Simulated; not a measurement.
# CaO (Fm-3m): Be_Ca, q = +1

One charge state (+1) of a substitutional impurity in CaO (Fm-3m), run in a cell of 54 host atoms with 1 Ca taken out and 1 Be put in.

Program: an electronic-structure code. Level of theory: plane-wave PAW DFT, r2SCAN; relaxation and single points of a defect supercell at fixed charge in a uniform background. Results are calculated unless marked as measured.

### 1. Set-up

The cell holds 54 atoms: 26 Ca, 27 O and 1 Be. Its edges and angles: a = 10.173 Å, b = 10.173 Å, c = 10.173 Å, α = 60.0°, β = 60.0°, γ = 60.0°. It derives from CaO (space group Fm-3m). Nearest the centre at fractional (0.667, 0.667, 0.333): Be51 at 0.00 Å, O32 at 2.40 Å, O28 at 2.40 Å, O44 at 2.40 Å, O34 at 2.40 Å, O46 at 2.40 Å, O50 at 2.40 Å, Ca45 at 3.39 Å. The cell carries charge +1.

The host's dielectric constants go in as inputs: 3.85 for the electrons alone, 16.67 with the ions, computed on the host (DFPT, PBEsol, on the r2SCAN cell), and a cell off the functional's own equilibrium shifts the ionic part.

The cell's shortest repeat is 10.2 Å.

The total moment is held at 1 μB.

### 2. Geometry, r2SCAN

Random displacements of about 0.05 Å break the site symmetry at the start, so that the relaxation can reach a distorted minimum if there is one. Forces are taken at one point at (¼, ¼, ¼). The cell holds 1 electron fewer than the neutral one, with a uniform background that keeps it neutral on the whole. The electron count is odd, so at least one spin is unpaired; this run locks the moment at 1 μB.

qp1_M1.relax/input.yaml

```yaml
crystal:
  lattice:
    - [0.0, 7.19307716, 7.19307716]
    - [7.19307716, 0.0, 7.19307716]
    - [7.19307716, 7.19307716, 0.0]
  atoms:
    - { symbol: Ca, position: [0.0, 0.0, 0.0] }
    - { symbol: O, position: [0.16666667, 0.16666667, 0.16666667] }
    - { symbol: Ca, position: [0.0, 0.0, 0.33333333] }
    - { symbol: O, position: [0.16666667, 0.16666667, 0.5] }
    - { symbol: Ca, position: [0.0, 0.0, 0.66666667] }
    - { symbol: O, position: [0.16666667, 0.16666667, 0.83333333] }
    - { symbol: Ca, position: [0.0, 0.33333333, 0.0] }
    - { symbol: O, position: [0.16666667, 0.5, 0.16666667] }
    - { symbol: Ca, position: [0.0, 0.33333333, 0.33333333] }
    - { symbol: O, position: [0.16666667, 0.5, 0.5] }
    - { symbol: Ca, position: [0.0, 0.33333333, 0.66666667] }
    - { symbol: O, position: [0.16666667, 0.5, 0.83333333] }
    - { symbol: Ca, position: [0.0, 0.66666667, 0.0] }
    - { symbol: O, position: [0.16666667, 0.83333333, 0.16666667] }
    - { symbol: Ca, position: [0.0, 0.66666667, 0.33333333] }
    - { symbol: O, position: [0.16666667, 0.83333333, 0.5] }
    - { symbol: Ca, position: [0.0, 0.66666667, 0.66666667] }
    - { symbol: O, position: [0.16666667, 0.83333333, 0.83333333] }
    - { symbol: Ca, position: [0.33333333, 0.0, 0.0] }
    - { symbol: O, position: [0.5, 0.16666667, 0.16666667] }
    - { symbol: Ca, position: [0.33333333, 0.0, 0.33333333] }
    - { symbol: O, position: [0.5, 0.16666667, 0.5] }
    - { symbol: Ca, position: [0.33333333, 0.0, 0.66666667] }
    - { symbol: O, position: [0.5, 0.16666667, 0.83333333] }
    - { symbol: Ca, position: [0.33333333, 0.33333333, 0.0] }
    - { symbol: O, position: [0.5, 0.5, 0.16666667] }
    - { symbol: Ca, position: [0.33333333, 0.33333333, 0.33333333] }
    - { symbol: O, position: [0.5, 0.5, 0.5] }
    - { symbol: Ca, position: [0.33333333, 0.33333333, 0.66666667] }
    - { symbol: O, position: [0.5, 0.5, 0.83333333] }
    - { symbol: Ca, position: [0.33333333, 0.66666667, 0.0] }
    - { symbol: O, position: [0.5, 0.83333333, 0.16666667] }
    - { symbol: Ca, position: [0.33333333, 0.66666667, 0.33333333] }
    - { symbol: O, position: [0.5, 0.83333333, 0.5] }
    - { symbol: Ca, position: [0.33333333, 0.66666667, 0.66666667] }
    - { symbol: O, position: [0.5, 0.83333333, 0.83333333] }
    - { symbol: Ca, position: [0.66666667, 0.0, 0.0] }
    - { symbol: O, position: [0.83333333, 0.16666667, 0.16666667] }
    - { symbol: Ca, position: [0.66666667, 0.0, 0.33333333] }
    - { symbol: O, position: [0.83333333, 0.16666667, 0.5] }
    - { symbol: Ca, position: [0.66666667, 0.0, 0.66666667] }
    - { symbol: O, position: [0.83333333, 0.16666667, 0.83333333] }
    - { symbol: Ca, position: [0.66666667, 0.33333333, 0.0] }
    - { symbol: O, position: [0.83333333, 0.5, 0.16666667] }
    - { symbol: Ca, position: [0.66666667, 0.33333333, 0.33333333] }
    - { symbol: O, position: [0.83333333, 0.5, 0.5] }
    - { symbol: Ca, position: [0.66666667, 0.33333333, 0.66666667] }
    - { symbol: O, position: [0.83333333, 0.5, 0.83333333] }
    - { symbol: Ca, position: [0.66666667, 0.66666667, 0.0] }
    - { symbol: O, position: [0.83333333, 0.83333333, 0.16666667] }
    - { symbol: Be, position: [0.66666667, 0.66666667, 0.33333333] }
    - { symbol: O, position: [0.83333333, 0.83333333, 0.5] }
    - { symbol: Ca, position: [0.66666667, 0.66666667, 0.66666667] }
    - { symbol: O, position: [0.83333333, 0.83333333, 0.83333333] }
  host:
    repeats: [3, 3, 3]
    atoms:
      - { symbol: Ca, position: [0.0, 0.0, 0.0] }
      - { symbol: O, position: [0.5, 0.5, 0.5] }
total_charge: 1
basis:
  ecutwfc: 500
  xc_grid: 2
hamiltonian:
  xc: r2scan
  pseudopotentials: { kind: paw, paw: { folder: soft_1 } }
kpoints:
  mp_grid: { grid: [1, 1, 1], shift: [0.25, 0.25, 0.25] }
magnetization:
  spin_polarized: true
  initial_magnetization: 1
  spin_locking: { lock_magnetization: hard }
scf:
  occupations: { method: fixed }
  max_iter: 100
output:
  forces: true
  charged_corrections:
    epsilon: 3.85
    static_epsilon: 16.67
    defect_position: [0.666667, 0.666667, 0.333333]
relax:
  f_tol: 0.02
  max_steps: 80
  random_displacement: { amplitude: 0.05, seed: 2274 }
checkpoint:
  write: "../qp1_M1.relax.run"
  compress: false
  write_wavefunctions: true
  write_every: 100000
```

Command:

```bash
> dft run input.yaml --threads 4 --pin off --max-ram 7536MiB --backend cpu --events-out ev --progress --plain --runs-dir out
```

Numbers of over 12 decimals in the logs are rounded to 6 here.

Output:

```text
[... repeated set-up lines and file paths are left out, and long positions are rounded to six places ...]
Warning: This run holds its total moment fixed (magnetization.spin_locking.lock_magnetization: hard) and mixes its density by anderson or broyden (scf.mixing.algorithm, typed or taken by auto). [...]
Engine: dft, x86_64-unknown-linux-gnu
Pseudopotentials: kind: paw
Pseudopotential: Ca, paw, valence charge 10, recommended cutoff 500 eV (meta_gga), soft_1/Ca.paw
Pseudopotential: O, paw, valence charge 6, recommended cutoff 500 eV (meta_gga), soft_1/O.paw
Pseudopotential: Be, paw, valence charge 2, recommended cutoff 500 eV (meta_gga), soft_1/Be.paw
Functional definition: r2SCAN
  parameter k0 = 0.174
  parameter k1 = 0.065
  parameter a1 = 4.9479
  exchange = r2scan_x(k0 = k0, k1 = k1, a1 = a1)
  correlation = r2scan_c
Crystal: 54 atoms, lattice volume = 744.345 Å³
Basis set: ecut = 500 eV, 18883 PW (Γ), exchange–correlation on 150×150×150 points (8 copies of the dense FFT grid, shifted against one another)
Bands: 266, of which v1, the nominal top of the filled ones, is band 212 counted from 1 (211 counted from 0)
Symmetry: 1 space group operations
k-points: 1
Non-local potential: Ca, projectors of the file, l = 0: 3, l = 1: 2, l = 2: 2
Non-local potential: O, projectors of the file, l = 0: 2, l = 1: 2, l = 2: 1
Non-local potential: Be, projectors of the file, l = 0: 2, l = 1: 2, l = 2: 1
PAW form: soft (Blöchl's): semilocal exchange-correlation on the pseudo side does not see the compensation charge
PAW frozen core: Ca, regenerated for the run's functional (the file was generated under x = pbe(κ = 0.804, μ = 0.219515), c = pbe(β = 0.066725))
PAW frozen core: O, regenerated for the run's functional (the file was generated under x = pbe(κ = 0.804, μ = 0.219515), c = pbe(β = 0.066725))
PAW frozen core: Be, regenerated for the run's functional (the file was generated under x = pbe(κ = 0.804, μ = 0.219515), c = pbe(β = 0.066725))
PAW one-centre angular grid: Ca, 302 points (default); XC on 160 Gauss nodes
PAW one-centre angular grid: O, 302 points (default); XC on 160 Gauss nodes
PAW one-centre angular grid: Be, 302 points (default); XC on 224 Gauss nodes
Initial density: superposition of atomic densities (chi_scale 0.1, normalization cell, long waves kept (reshape's long-wave potential 0.20 eV rms))
Starting moments: Σ|m| = 1 μB on 54 of 54 sites
Initial wavefunctions: pseudopotential atomic-orbital guess
Functional: x = r2scan, c = r2scan; τ floored in thin density (d = 2e-4 eV/Å³)
SCF iter   1: F=—  HF=-62923.256632 eV  |F-HF|=—  |Δ(HF+E_count)|=         —  Δρ=4.70e-2 (↑4.28e-2 ↓4.70e-2)  dr2=6.87e1  dr2_τ=3.61e-1  dr2_m=2.32e-1  M=1.000 μB ∫|m|=1.078 μB  β_m=1.20  ethr=3.10e-3  ⟨swp⟩=5.0  Hψ=1630  notcnv=0  defer=108
preconditioner: auto → Resta (q_TF=auto, 2.483 Å⁻¹)  ε∞=3.1  [insulator: Δε(μ)=0.050 eV  Ē_g=18.245 eV  n_scr=180 (ndim 8)  ℏωp=26.2 eV  f_vac=0.000  ε∞_Penn≈3.1]
spin=Collinear: Resta preconditioning applied to the charge; magnetization (m = ρ↑ − ρ↓) channel mixes plain (no charge-response kernel on spin).
SCF iter   2: F=—  HF=-62914.361390 eV  |F-HF|=—  |Δ(HF+E_count)|=    8.90e0  Δρ=2.12e-2 (↑2.03e-2 ↓2.12e-2)  dr2=1.73e1  dr2_τ=2.36e-1  dr2_m=1.24e-1  M=1.000 μB ∫|m|=1.166 μB  β_m=1.20  ethr=3.10e-3  ⟨swp⟩=10.0  Hψ=1839  notcnv=0  defer=102  κ⁻¹=1.0e0(r=1)
SCF iter   3: F=—  HF=-62912.591455 eV  |F-HF|=—  |Δ(HF+E_count)|=    1.77e0  Δρ=1.32e-2 (↑1.26e-2 ↓1.32e-2)  dr2=6.38e0  dr2_τ=5.77e-2  dr2_m=4.11e-2  M=1.000 μB ∫|m|=1.243 μB  β_m=1.20  ethr=3.10e-3  ⟨swp⟩=2.0  Hψ=736  notcnv=0  defer=102  κ⁻¹=8.1e-2(r=2)
SCF iter   4: F=—  HF=-62912.985149 eV  |F-HF|=—  |Δ(HF+E_count)|=   3.94e-1  Δρ=6.81e-3 (↑6.56e-3 ↓6.81e-3)  dr2=1.29e0  dr2_τ=1.88e-2  dr2_m=2.21e-2  M=1.000 μB ∫|m|=1.301 μB  β_m=1.20  ethr=1.51e-3  ⟨swp⟩=3.0  Hψ=882  notcnv=0  defer=104  κ⁻¹=2.6e-2(r=3)
SCF iter   5: F=—  HF=-62913.251825 eV  |F-HF|=—  |Δ(HF+E_count)|=   2.67e-1  Δρ=3.78e-3 (↑3.78e-3 ↓3.73e-3)  dr2=3.09e-1  dr2_τ=6.76e-3  dr2_m=2.41e-3  M=1.000 μB ∫|m|=1.275 μB  β_m=1.20  ethr=3.05e-4  ⟨swp⟩=3.0  Hψ=744  notcnv=0  defer=108  κ⁻¹=8.7e-3(r=4)
SCF iter   6: F=—  HF=-62913.346022 eV  |F-HF|=—  |Δ(HF+E_count)|=   9.42e-2  Δρ=2.19e-3 (↑2.16e-3 ↓2.19e-3)  dr2=9.52e-2  dr2_τ=2.07e-3  dr2_m=2.96e-4  M=1.000 μB ∫|m|=1.274 μB  β_m=1.20  ethr=7.30e-5  ⟨swp⟩=7.0  Hψ=764  notcnv=0  defer=102  κ⁻¹=1.0e-3(r=5)
SCF iter   7: F=—  HF=-62913.369966 eV  |F-HF|=—  |Δ(HF+E_count)|=   2.39e-2  Δρ=9.36e-4 (↑8.65e-4 ↓9.36e-4)  dr2=1.53e-2  dr2_τ=3.73e-4  dr2_m=5.11e-4  M=1.000 μB ∫|m|=1.272 μB  β_m=1.20  ethr=2.25e-5  ⟨swp⟩=3.0  Hψ=602  notcnv=0  defer=105  κ⁻¹=4.0e-4(r=6)
SCF iter   8: F=—  HF=-62913.375241 eV  |F-HF|=—  |Δ(HF+E_count)|=   5.28e-3  Δρ=3.53e-4 (↑3.40e-4 ↓3.53e-4)  dr2=2.15e-3  dr2_τ=5.82e-5  dr2_m=3.10e-5  M=1.000 μB ∫|m|=1.271 μB  β_m=1.20  ethr=3.63e-6  ⟨swp⟩=2.5  Hψ=677  notcnv=0  defer=105  κ⁻¹=1.0e-4(r=7)
SCF iter   9: F=—  HF=-62913.377759 eV  |F-HF|=—  |Δ(HF+E_count)|=   2.52e-3  Δρ=2.30e-4 (↑2.04e-4 ↓2.30e-4)  dr2=6.15e-4  dr2_τ=2.24e-5  dr2_m=1.85e-5  M=1.000 μB ∫|m|=1.269 μB  β_m=1.20  ethr=5.08e-7  ⟨swp⟩=2.5  Hψ=671  notcnv=0  defer=105  κ⁻¹=1.5e-5(r=8)
SCF iter  10: F=—  HF=-62913.378069 eV  |F-HF|=—  |Δ(HF+E_count)|=   3.10e-4  Δρ=1.55e-4 (↑1.40e-4 ↓1.55e-4)  dr2=2.62e-4  dr2_τ=9.60e-6  dr2_m=2.49e-6  M=1.000 μB ∫|m|=1.269 μB  β_m=1.20  ethr=1.45e-7  ⟨swp⟩=2.5  Hψ=639  notcnv=0  defer=105  κ⁻¹=1.8e-5(r=8)
SCF iter  11: F=—  HF=-62913.378305 eV  |F-HF|=—  |Δ(HF+E_count)|=   2.36e-4  Δρ=8.70e-5 (↑5.63e-5 ↓8.70e-5)  dr2=6.55e-5  dr2_τ=1.65e-6  dr2_m=3.84e-6  M=1.000 μB ∫|m|=1.268 μB  β_m=1.20  ethr=6.19e-8  ⟨swp⟩=2.0  Hψ=857  notcnv=0  defer=105  κ⁻¹=6.1e-6(r=8)
SCF iter  12: F=—  HF=-62913.378337 eV  |F-HF|=—  |Δ(HF+E_count)|=   3.14e-5  Δρ=5.40e-5 (↑2.97e-5 ↓5.40e-5)  dr2=2.16e-5  dr2_τ=2.26e-7  dr2_m=1.56e-6  M=1.000 μB ∫|m|=1.268 μB  β_m=1.20  ethr=1.55e-8  ⟨swp⟩=2.0  Hψ=622  notcnv=0  defer=105  κ⁻¹=1.5e-5(r=8)
SCF iter  13: F=—  HF=-62913.378342 eV  |F-HF|=—  |Δ(HF+E_count)|=   5.21e-6  Δρ=4.66e-5 (↑2.47e-5 ↓4.66e-5)  dr2=1.59e-5  dr2_τ=8.41e-8  dr2_m=9.39e-7  M=1.000 μB ∫|m|=1.268 μB  β_m=1.20  ethr=2.36e-9  ⟨swp⟩=3.0  Hψ=1150  notcnv=0  κ⁻¹=1.2e-5(r=8)
SCF iter  14: F=—  HF=-62913.378347 eV  |F-HF|=—  |Δ(HF+E_count)|=   4.65e-6  Δρ=4.12e-5 (↑2.34e-5 ↓4.12e-5)  dr2=1.23e-5  dr2_τ=9.34e-8  dr2_m=6.50e-7  M=1.000 μB ∫|m|=1.268 μB  β_m=1.20  ethr=3.77e-9  ⟨swp⟩=2.0  Hψ=622  notcnv=0  defer=105  κ⁻¹=9.1e-6(r=8)
[...]
SCF iter   6: F=—  HF=-62916.459691 eV  |F-HF|=—  |Δ(HF+E_count)|=   2.66e-5  Δρ=5.49e-5 (↑3.41e-5 ↓5.49e-5)  dr2=4.84e-5  dr2_τ=1.20e-6  dr2_m=4.53e-6  M=1.000 μB ∫|m|=1.244 μB  β_m=1.20  ethr=9.83e-8  ⟨swp⟩=1.5  Hψ=514  notcnv=0  defer=98  κ⁻¹=1.3e-3(r=5)
SCF iter   7: F=—  HF=-62916.461113 eV  |F-HF|=—  |Δ(HF+E_count)|=   1.42e-3  Δρ=4.89e-5 (↑1.83e-5 ↓4.89e-5)  dr2=2.96e-5  dr2_τ=5.42e-7  dr2_m=3.18e-6  M=1.000 μB ∫|m|=1.244 μB  β_m=1.20  ethr=1.14e-8  ⟨swp⟩=2.5  Hψ=731  notcnv=0  defer=98  κ⁻¹=1.1e-4(r=6)
SCF iter   8: F=—  HF=-62916.461113 eV  |F-HF|=—  |Δ(HF+E_count)|=   2.74e-7  Δρ=3.66e-5 (↑1.21e-5 ↓3.66e-5)  dr2=1.54e-5  dr2_τ=3.38e-7  dr2_m=2.08e-6  M=1.000 μB ∫|m|=1.244 μB  β_m=1.20  ethr=6.99e-9  ⟨swp⟩=2.0  Hψ=571  notcnv=0  defer=98  κ⁻¹=8.2e-5(r=7)
SCF iter   9: F=—  HF=-62916.461113 eV  |F-HF|=—  |Δ(HF+E_count)|=   2.24e-7  Δρ=1.54e-5 (↑7.89e-6 ↓1.54e-5)  dr2=3.27e-6  dr2_τ=6.69e-8  dr2_m=2.65e-7  M=1.000 μB ∫|m|=1.244 μB  β_m=1.20  ethr=3.65e-9  ⟨swp⟩=1.5  Hψ=514  notcnv=0  defer=98  κ⁻¹=1.8e-5(r=8)
SCF iter  10: F=—  HF=-62916.461113 eV  |F-HF|=—  |Δ(HF+E_count)|=   1.30e-7  Δρ=5.63e-6 (↑3.10e-6 ↓5.63e-6)  dr2=4.12e-7  dr2_τ=9.28e-9  dr2_m=3.28e-8  M=1.000 μB ∫|m|=1.244 μB  β_m=1.20  ethr=7.74e-10  ⟨swp⟩=2.0  Hψ=562  notcnv=0  defer=98  κ⁻¹=1.2e-5(r=8)
SCF iter  11: F=—  HF=-62916.461113 eV  |F-HF|=—  |Δ(HF+E_count)|=   5.72e-8  Δρ=2.17e-6 (↑1.93e-6 ↓2.17e-6)  dr2=6.49e-8  dr2_τ=2.09e-9  dr2_m=2.24e-9  M=1.000 μB ∫|m|=1.244 μB  β_m=1.20  ethr=2.36e-11  ⟨swp⟩=2.0  Hψ=1397  notcnv=0  κ⁻¹=1.2e-5(r=8)
SCF iter  12: F=-62916.461113 eV  HF=-62916.461113 eV  |F-HF|=8.19e-9  |Δ(HF+E_count)|=   2.57e-8  Δρ=1.25e-6 (↑1.18e-6 ↓1.25e-6)  dr2=2.15e-8  dr2_τ=7.23e-10  dr2_m=4.05e-10  M=1.000 μB ∫|m|=1.244 μB  ethr=1.53e-11  ⟨swp⟩=2.5  Hψ=965  notcnv=0
SCF 11 converged in 12 iterations: F = -62916.461113 eV  dr2 = 2.15e-8
relax step  11: F+E_penalty+E_count = -62916.46111302 eV  Δ(F+E_penalty+E_count) = -1.188e-3 eV  max|allowed force component| = 6.167e-3 eV/Å  Δτ_max = 0.0069 Å  (12 SCF iters, accepted)
NSCF: frozen V_eff on 1 k-points
the band table was solved once a step of the walk had ended and its energy, with any forces and stress, was formed, with the checks that follow a solve (2485 applications of the Hamiltonian). They found nothing against the state; [...]
iter 1 solved again at ethr=5.13e-12 eV; its pass at ethr=3.10e-3 eV (dr2=2.17e-8 eV) is discarded
SCF iter   1: F=—  HF=-62916.461113 eV  |F-HF|=—  |Δ(HF+E_count)|=         —  Δρ=1.25e-6 (↑1.18e-6 ↓1.25e-6)  dr2=2.15e-8  dr2_τ=7.23e-10  dr2_m=4.09e-10  M=1.000 μB ∫|m|=1.244 μB  β_m=1.20  ethr=5.13e-12  ⟨swp⟩=1.0  Hψ=1476  notcnv=0
SCF iter   2: F=-62916.461113 eV  HF=-62916.461113 eV  |F-HF|=7.10e-9  |Δ(HF+E_count)|=   4.70e-9  Δρ=8.81e-7 (↑8.56e-7 ↓8.81e-7)  dr2=1.10e-8  dr2_τ=3.78e-10  dr2_m=8.82e-11  M=1.000 μB ∫|m|=1.244 μB  ethr=5.07e-12  ⟨swp⟩=2.0  Hψ=911  notcnv=0
SCF 12 converged in 2 iterations: F = -62916.461113 eV  dr2 = 1.10e-8
NSCF: frozen V_eff on 1 k-points
the band table was solved once a step of the walk had ended and its energy, with any forces and stress, was formed, with the checks that follow a solve (1746 applications of the Hamiltonian). They found nothing against the state; [...]
SCF converged after 2 iterations
Stability not checked: this state was not tested for a lower state beside it, because the mixer in use, unlike msr1, does not test its closes by its own steps (another_mixer; see scf.mixing.algorithm and scf.lower_state_search)
Magnetization: 1.0000 μB (212.0000 up, 211.0000 down)
Absolute magnetization: 1.2455 μB (∫|ρ↑−ρ↓|, with the PAW one-centre terms)
Spin contamination: 0.0030 ħ² per cell (⟨S²⟩ above its minimum at these occupations)
Per-site moments (μB) at R_I (Å): [(0.000226057, 0.932224), (0.024664, 0.958194), (-0.000987097, 0.983322), [... 51 left out ...]
Free energy (F): -62916.461113 eV
Harris-Foulkes:  -62916.461113 eV  (|F-HF|=7.10e-9)
Internal energy: -62916.461113 eV  (E = F + TS)
E sigma→0 (E₀):  -62916.461113 eV
Fermi energy:    7.101210 (↑ 7.055040, ↓ 7.101210) eV
--- Per-component energies (eV) ---
  E_band       = -3048.975194
  E_kinetic    = 11266.372579
  E_local      = -24066.619436  (includes V_loc(G=0)·N_el)
  E_nonlocal   = 3727.633857
  E_hartree    = 8051.002970
  E_xc         = -5283.370678
  E_vxc        = -7520.223549  (∫ρ·V_xc dr)
  E_paw        = -27153.706915  (= ΣΔE_a)
  E_vpaw       = -3021.219759  (= ΣTr[D̂ρ^β])
  E_aug_tail   = 0.007235  (compensation charges beyond the density's cutoff)
  E_vtau       = 463.068566  (kinetic-family band-sum trace: ∫τ·v_τ [+ j·A + Jᵃ·Aᵃ] dr)
  E_ewald      = -29451.168984
  E_core_change = -6.611741  (= ΣΔE_core)
  E_smearing   = -0.000000  (= −TS)
  E_closure    = -0.000000  (closes the sum)
  E_deformation_potential = 18.921423  (in the stress; not in F)
  Σ components = -62916.461113   (vs F -62916.461113, Δ=0.00e0)
--- Forces (eV/Å), atoms counted from 1 ---
  atom   1  Ca     0.00036426    -0.00209653     0.00527699
  atom   2  O     -0.00158797     0.00333555     0.00041401
  [... 25 atoms left out ...]
  atom  28  O      0.00013248    -0.00102757     0.00166223
  [... 3 atoms left out ...]
  atom  32  O     -0.00133381    -0.00029657    -0.00002190
  [... 1 atom left out ...]
  atom  34  O      0.00127109     0.00081361     0.00142870
  atom  35  Ca    -0.00215728    -0.00002969    -0.00318789
  [... 8 atoms left out ...]
  atom  44  O      0.00164007    -0.00049815     0.00057665
  atom  45  Ca    -0.00022658     0.00428435     0.00004532
  atom  46  O      0.00167617    -0.00130577     0.00267997
  [... 2 atoms left out ...]
  atom  49  Ca    -0.00334770     0.00096025     0.00370682
  atom  50  O     -0.00106016     0.00125828     0.00060134
  atom  51  Be    -0.00550908    -0.00020349    -0.00097559
  [... 3 atoms left out ...]
  max |Σ_I F_I| component: 1.45e-2 eV/Å
--- Charged-cell corrections in eV (Makov–Payne, q = +1.000 e, ε = 16.670) ---
  F (periodic)     = -62916.461113  (uncorrected; the corrections below are reported, never added to it)
  E_corr1          = +0.137647  (monopole, q²α_M/2εL)
  F Makov-Payne    = -62916.323466  (F + E_corr1; no measured alignment; for a localised charge, not one spread in a band: unchecked)
  no potential alignment in this run, which stands beside a crystal: run the host's input off dft write-host-input, and read the two finished runs by dft place-levels (neither reads a slab, a wire or a sheet, whose cell leaves a vacuum)
--- Band table (eV) ---
  k-point 0 ↑: bands = ["-32.1068", "-32.0828", "-32.0672", "-31.8884", [... 258 left out ...] "15.5565", "15.5724", "15.5850", "15.6277"]
  k-point 0 ↓: bands = ["-32.1077", "-32.0836", "-32.0687", "-31.8914", [... 258 left out ...] "15.5630", "15.5761", "15.5948", "15.6303"]
--- Relaxed structure (11 steps of the walk, 10 accepted, 0 SCFs on fresh bases) ---
  F+E_penalty+E_count = -62916.46111302 eV   max|allowed force component| = 6.167e-3 eV/Å
  atoms:
    - { symbol: Ca, position: [0.002003, 0.005974, -0.003923] }
    - { symbol: O, position: [0.163328, 0.170948, 0.164001] }
    [... 25 atoms left out ...]
    - { symbol: O, position: [0.538030, 0.510510, 0.475582] }
    [... 3 atoms left out ...]
    - { symbol: O, position: [0.487438, 0.848574, 0.152379] }
    [... 1 atom left out ...]
    - { symbol: O, position: [0.487867, 0.847942, 0.510709] }
    - { symbol: Ca, position: [0.341029, 0.669477, 0.660543] }
    [... 8 atoms left out ...]
    - { symbol: O, position: [0.810555, 0.510545, 0.203048] }
    - { symbol: Ca, position: [0.668035, 0.324986, 0.333014] }
    - { symbol: O, position: [0.810199, 0.511116, 0.475196] }
    [... 2 atoms left out ...]
    - { symbol: Ca, position: [0.661420, 0.671259, 0.006774] }
    - { symbol: O, position: [0.845838, 0.847960, 0.152776] }
    - { symbol: Be, position: [0.706880, 0.548470, 0.371942] }
    [... 3 atoms left out ...]
```

Elapsed: 3.9 min, on 4 threads of Intel Xeon Platinum 8559C (Emerald Rapids), shared host; peak memory 3.2 GiB; 15 min of CPU time.

The steps of the relaxation:

```tsv
step	energy less that of the first step (eV)	largest force component (eV/Å)
1	0.0000	1.0095
2	-0.6548	0.6395
3	-1.2556	0.9183
4	-1.8753	1.0488
5	-2.4365	0.9889
6	-2.8764	0.7556
7	-2.9823	0.6076
8	-3.0674	0.1817
9	-3.0816	0.0429
10	-3.0790	0.0858
11	-3.0828	0.0062
```

Relaxation step 10 was tried and not accepted.

The atoms that moved most (Å, from the sites as typed, ahead of the random displacement, the mean shift of all atoms taken out):

```tsv
atom	dx	dy	dz	length
Be51	-0.564	0.565	-0.565	0.978
O44	0.346	0.096	-0.092	0.371
O46	-0.090	-0.347	-0.091	0.370
O28	-0.092	0.096	0.345	0.369
O32	0.015	-0.195	0.015	0.196
O50	0.014	-0.012	0.191	0.192
O34	0.190	-0.012	0.013	0.191
Ca33	-0.009	0.009	0.090	0.091
```

The largest force component ends at 0.0062 eV/Å, within the tolerance of 0.02 eV/Å. The energy fell by 3.08 eV, counted from the randomly displaced start.

Neighbours of Be51 at the end:

```tsv
atom	distance (Å)
O28	1.630
O44	1.630
O46	1.630
Ca45	2.727
Ca47	2.731
Ca9	2.731
O40	3.219
O34	3.257
O50	3.258
O32	3.263
```

(Part 1 of 2 ends here.)

[Logs are printed without paths, hosts, clocks, repeated set-up lines and the standing remarks that a program may print on its own settings, such as how far it seeks lower states.]

[Hosts, paths, dates, database ids (printed as entryN), source tags and the programs' standing remarks are cut or masked in the printed files.]

[A defect's name tells the site on which it was built; relaxed atoms can leave that site.]

[For some hosts the program warned that the k-mesh of the response run may be too coarse for force constants and the static dielectric constant; such warnings are not shown here.]
